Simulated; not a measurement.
# Al_i (6-fold void) (0) in a 56-atom cell of SrAl2S4 (Cccm), part 2 of 2

Aim: the structure, spin and electronic states of Al_i (6-fold void) in SrAl2S4 (Cccm) with charge 0. The model is a cell of 56 host atoms with 1 Al put in.

Plane-wave PAW DFT, PBEsol; relaxation and single points of a defect supercell.

So far: The structure; Relaxing the atoms, PBEsol.

### 3. Single point on the relaxed structure

Level of this step: plane-wave PAW DFT, PBEsol; single point of a neutral defect supercell on the structure relaxed with PBEsol.

The relaxed structure is kept and the sampling changed to a 2×2×2 shifted mesh. This run also reports how far each state near the gap is spread, and the spin density at the nuclei.

The sampling is now a 2×2×2 shifted mesh.

File q0_M1.point/input.yaml:

```yaml
crystal:
  checkpoint: "../q0_M1.relax.run"
  host: checkpoint
basis:
  ecutwfc: 420
  xc_grid: 2
hamiltonian:
  xc: pbesol
kpoints:
  mp_grid: { grid: [2, 2, 2], shift: [0.5, 0.5, 0.5] }
magnetization:
  spin_polarized: true
  initial_magnetization: 1
  spin_locking: { lock_magnetization: hard }
scf:
  occupations: { method: fermi_dirac, width: 0.01 }
  max_iter: 80
output:
  forces: true
  eigenvalues: true
  charged_corrections:
    epsilon: [5.15, 4.65, 4.64]
    static_epsilon: [9.32, 8.46, 7.92]
    defect_position: [0.110877, 0.110877, 0.889123]
  eigenstates: { localisation: true }
  populations: true
  efg: {}
checkpoint:
  read: "../q0_M1.relax.run"
  write: "../q0_M1.point.run"
  compress: false
  write_wavefunctions: false
  write_every: 100000
```

Started as:

```bash
$ dft run input.yaml --threads 4 --pin off --max-ram 7536MiB --backend cpu --events-out ev --progress --plain --runs-dir out
```

Numbers of over 12 decimals in the logs are rounded to 6 here.

The program printed:

```text
[...]
crystal.checkpoint: the structure is that of <dir>, a `relax` run, at its step 6: its result, under pbesol at a charge of 0 e; 57 atoms read, 0 with a starting moment; crystal.structure_sha256 for this input is
Sr: output.efg is read without spin–orbit coupling, which moves field gradients at and beside such atoms by some per cent and up to a factor of two; PAW files take it under magnetization.noncollinear and magnetization.spin_orbit
[...]
Crystal: 57 atoms, lattice volume = 1277.713 Å³
Basis set: ecut = 420 eV, 24919 PW (Γ), exchange–correlation on 200×162×160 points (8 copies of the dense FFT grid, shifted against one another)
Bands: 219, of which v1, the nominal top of the filled ones, is band 162 counted from 1 (161 counted from 0)
Symmetry: 1 space group operations
[...]
k-points: 4 of 8 (time reversal used)
[...]
Stability of the state it starts from, as read at its close in the collinear treatment: not read negative (Ritz values of 1 − χ₀K, real part plus size of imaginary part, from 1.1 to 1.3, by its mixing steps under no symmetry); [...]
Starting moments: Σ|m| = 1 μB on 57 of 57 sites; this step starts from the density that it was given
[...]
iter 1 solved again at ethr=1.51e-6 eV; its pass at ethr=3.10e-3 eV (dr2=4.87e-3 eV) is discarded
[...]
SCF iter   7: F=-65251.500197 eV  HF=-65251.500197 eV  |F-HF|=7.81e-9  |Δ(HF+E_count)|=   1.07e-7  Δρ=2.52e-7 (↑2.52e-7 ↓2.33e-7)  dr2=6.88e-9  dr2_m=2.34e-11  M=1.000 μB ∫|m|=1.071 μB  ethr=1.89e-11  ⟨swp⟩=4.0  Hψ=4312  notcnv=0
SCF 1 converged in 7 iterations: F = -65251.500197 eV  dr2 = 6.88e-9
[...]
SCF converged after 7 iterations
[...]
Magnetization: 1.0000 μB (162.0000 up, 161.0000 down)
Absolute magnetization: 1.0768 μB (∫|ρ↑−ρ↓|, with the PAW one-centre terms)
[...]
Per-site moments (μB) at R_I (Å): [(0.00215853, 1.269178), (0.069148, 1.251187), (0.070142, 1.250031), [... 54 left out ...]
Free energy (F): -65251.500197 eV
[...]
Internal energy: -65251.500197 eV  (E = F + TS)
E sigma→0 (E₀):  -65251.500197 eV
Fermi energy:    8.098562 (↑ 8.185578, ↓ 7.008563) eV
[...]
--- Forces (eV/Å), atoms counted from 1 ---
  atom   1  Sr    -0.00121716    -0.00844503    -0.00379028
  atom   2  Sr     0.02366389     0.00574331     0.00203877
  atom   3  Sr    -0.02361815    -0.00451695    -0.00862620
  [... 23 atoms left out ...]
  atom  27  S      0.01174233    -0.02412716    -0.01002399
  [... 2 atoms left out ...]
  atom  30  S     -0.02473502     0.00162259    -0.02551160
  [... 3 atoms left out ...]
  atom  34  S      0.00438719    -0.02336061     0.02552308
  [... 7 atoms left out ...]
  atom  42  S     -0.01663298     0.00757892     0.01410306
  [... 1 atom left out ...]
  atom  44  S     -0.01996119    -0.02298358     0.01375372
  atom  45  S      0.03286317     0.02368089    -0.00179924
  atom  46  S      0.02027832    -0.01351119     0.00391107
  [... 10 atoms left out ...]
  atom  57  Al     0.00055697     0.02103387    -0.00139474
  max |Σ_I F_I| component: 5.00e-6 eV/Å
--- PAW observables at the nuclei: V_zz in 10²¹ V/m², potentials from the cell's mean, atoms counted from 1 ---
  [... 2 lines on atoms farther from the defect left out ...]
  atom   2  Sr V_zz =    -0.942116   η = 0.0637   by run symmetry: allowed
            electrostatic potential = -5506.854988 V   contact ρ = 400381.093644 e/Å³   contact ρ_s (e/Å³): all electrons +1.516840, valence +1.505332
  atom   3  Sr V_zz =    -0.960197   η = 0.0637   by run symmetry: allowed
[...]
atom  27  S  V_zz =    -4.407542   η = 0.8115   by run symmetry: allowed
[...]
atom  30  S  V_zz =    -4.407380   η = 0.8094   by run symmetry: allowed
[...]
atom  34  S  V_zz =    -4.447914   η = 0.8030   by run symmetry: allowed
[...]
atom  42  S  V_zz =    -4.423596   η = 0.7223   by run symmetry: allowed
[...]
atom  44  S  V_zz =    -4.421120   η = 0.7176   by run symmetry: allowed
[...]
atom  45  S  V_zz =    -4.378362   η = 0.7504   by run symmetry: allowed
[...]
atom  46  S  V_zz =    -4.395366   η = 0.7512   by run symmetry: allowed
[...]
atom  57  Al V_zz =    -7.235385   η = 0.0343   by run symmetry: allowed
[...]
--- Band table (eV; the first three rows and the last of 8) ---
[...]
[... further k-points left out ...]
--- Löwdin populations: 57 sites ---
  site symbol       q [e]    m [muB]
     0     Sr      8.3255     0.0003
     1     Sr      8.3232     0.0251
     2     Sr      8.3231     0.0257
  [... 23 atoms left out ...]
    26      S      6.5129     0.0088
  [... 2 atoms left out ...]
    29      S      6.5155     0.0086
  [... 3 atoms left out ...]
    33      S      6.5146     0.0085
  [... 7 atoms left out ...]
    41      S      6.5073     0.0087
  [... 1 atom left out ...]
    43      S      6.5042     0.0090
    44      S      6.5058     0.0086
    45      S      6.5057     0.0088
  [... 10 atoms left out ...]
    56     Al      3.3144     0.5565
  spilling = 0.012947 (of n_electrons = 323.000000)
```

Wall time 73 s (4 threads of Intel Xeon 6975P-C (Granite Rapids), shared host); peak memory 5.5 GiB; 4.7 min of CPU time.

Reading the cycles: dr2 is the Hartree energy of the density residual (eV), the measure of convergence; HF is the Harris–Foulkes estimate of the energy, which meets the free energy F at convergence.

Under PBEsol at a 2×2×2 shifted mesh the largest force component on this structure is 0.04 eV/Å.

States next to the filling edge at the first k-point, on the run's own zero (eigenstates.tsv). The participation number counts the atoms that a state is spread over, of 57; bands count from 0.

```csv
spin,band,energy (eV),occupation,participation,largest share on,share
down,155,4.318,1.00,37.8,S53,0.04
down,156,4.386,1.00,34.0,S50,0.05
down,157,4.400,1.00,35.4,S52,0.05
down,158,4.419,1.00,34.4,S39,0.05
down,159,4.426,1.00,30.6,S25,0.05
down,160,5.620,1.00,5.0,Al57,0.43
down,161,8.351,0.00,13.1,Al57,0.22
down,162,8.553,0.00,41.4,Al57,0.06
down,163,8.588,0.00,40.5,Al57,0.07
down,164,8.659,0.00,35.1,Al57,0.11
down,165,8.729,0.00,42.0,Sr5,0.07
up,156,4.380,1.00,33.5,S50,0.05
up,157,4.396,1.00,35.4,S52,0.05
up,158,4.415,1.00,35.4,S39,0.05
up,159,4.421,1.00,31.5,S25,0.05
up,160,5.363,1.00,6.1,Al57,0.38
up,161,7.804,1.00,6.1,Al57,0.36
up,162,8.530,0.00,36.3,Al57,0.10
up,163,8.567,0.00,37.8,Al57,0.08
up,164,8.615,0.00,34.2,Al57,0.11
up,165,8.705,0.00,43.9,Sr5,0.06
up,166,8.731,0.00,48.6,Al16,0.04
```

Under PBEsol at the first k-point of a 2×2×2 shifted mesh, the highest filled state is spin up, spread over 6 of 57 atoms, and the lowest empty one, 0.55 eV above it, is spin down, spread over 13 of 57 atoms.

Valence electrons by atom (Löwdin), nearest atoms first, with the excess over far atoms of the same element, which can also hold differences between inequivalent host sites (the log counts sites from 0):

```csv
atom,distance from the centre (Å),electrons,excess
Al57,0.29,3.314,0.857
S27,2.94,6.513,-0.053
S30,2.94,6.516,-0.050
S45,3.05,6.506,-0.060
S46,3.06,6.506,-0.060
Sr2,3.14,8.323,0.000
Sr3,3.15,8.323,-0.001
S44,3.22,6.504,-0.061
```

The largest moments in the atoms' spheres: Al57 0.27, Sr3 0.07, Sr2 0.07, S27 0.00, S44 0.00, S30 0.00 μB.

Isotropic hyperfine couplings from the contact spin densities (Fermi contact term with core polarisation, no dipolar part), the largest:

```csv
atom,isotope,distance from the centre (Å),contact spin density (e/Å³),A (MHz)
Al57,27Al,0.29,-0.338,-58.3
Sr3,87Sr,3.15,1.56,-44.8
Sr2,87Sr,3.14,1.52,-43.7
S44,33S,3.22,0.262,13.3
S42,33S,3.23,0.255,13.0
S46,33S,3.06,0.244,12.4
S45,33S,3.05,0.240,12.2
S27,33S,2.94,0.228,11.6
S30,33S,2.94,0.227,11.5
S34,33S,3.41,0.223,11.4
```

### 4. Summary of results

| Property | Result |
| --- | --- |
| charge | 0 |
| total moment | 1.00 μB, locked in the input |
| energy gained in the first finished relaxation of this state as set up | 0.88 eV, from the start as set up |
| largest displacement from the places given at the start | 0.29 Å |
| neighbours of Al57 | S 3.11, S 3.12, S 3.13, Sr 3.13, Sr 3.13, S 3.14, S 3.16, S 3.17, S 3.17, S 3.18 Å |
| highest filled state at the first k-point | spin up, spread over 6 of 57 atoms |
| lowest empty state at the first k-point | 0.55 eV above it, spin down, spread over 13 of 57 atoms |
| largest contact hyperfine coupling | -58 MHz (27Al, Al57) |

**Reading.** At charge 0 the cell relaxes by 0.88 eV from its start (a figure that depends in part on that start) in its first finished relaxation; after the last one (PBEsol) atoms stand up to 0.29 Å from the places given at the start; at the first k-point the highest filled state is spread over 6 of 57 atoms and the lowest empty one lies 0.55 eV above it. The energy fell by 0.877 eV from the randomly displaced start; against the sites as typed, Al57 ends farthest off, by 0.29 Å, once the mean shift is taken out. Limits: PBEsol makes the gap too small and tends to spread out bound carriers.

[Logs are printed without paths, hosts, clocks, repeated set-up lines and the standing remarks that a program may print on its own settings, such as how far it seeks lower states.]

[Hosts, paths, dates, database ids (printed as entryN), source tags and the programs' standing remarks are cut or masked in the printed files.]

[A defect's name tells the site on which it was built; relaxed atoms can leave that site.]

[For some hosts the program warned that the k-mesh of the response run may be too coarse for force constants and the static dielectric constant; such warnings are not shown here.]
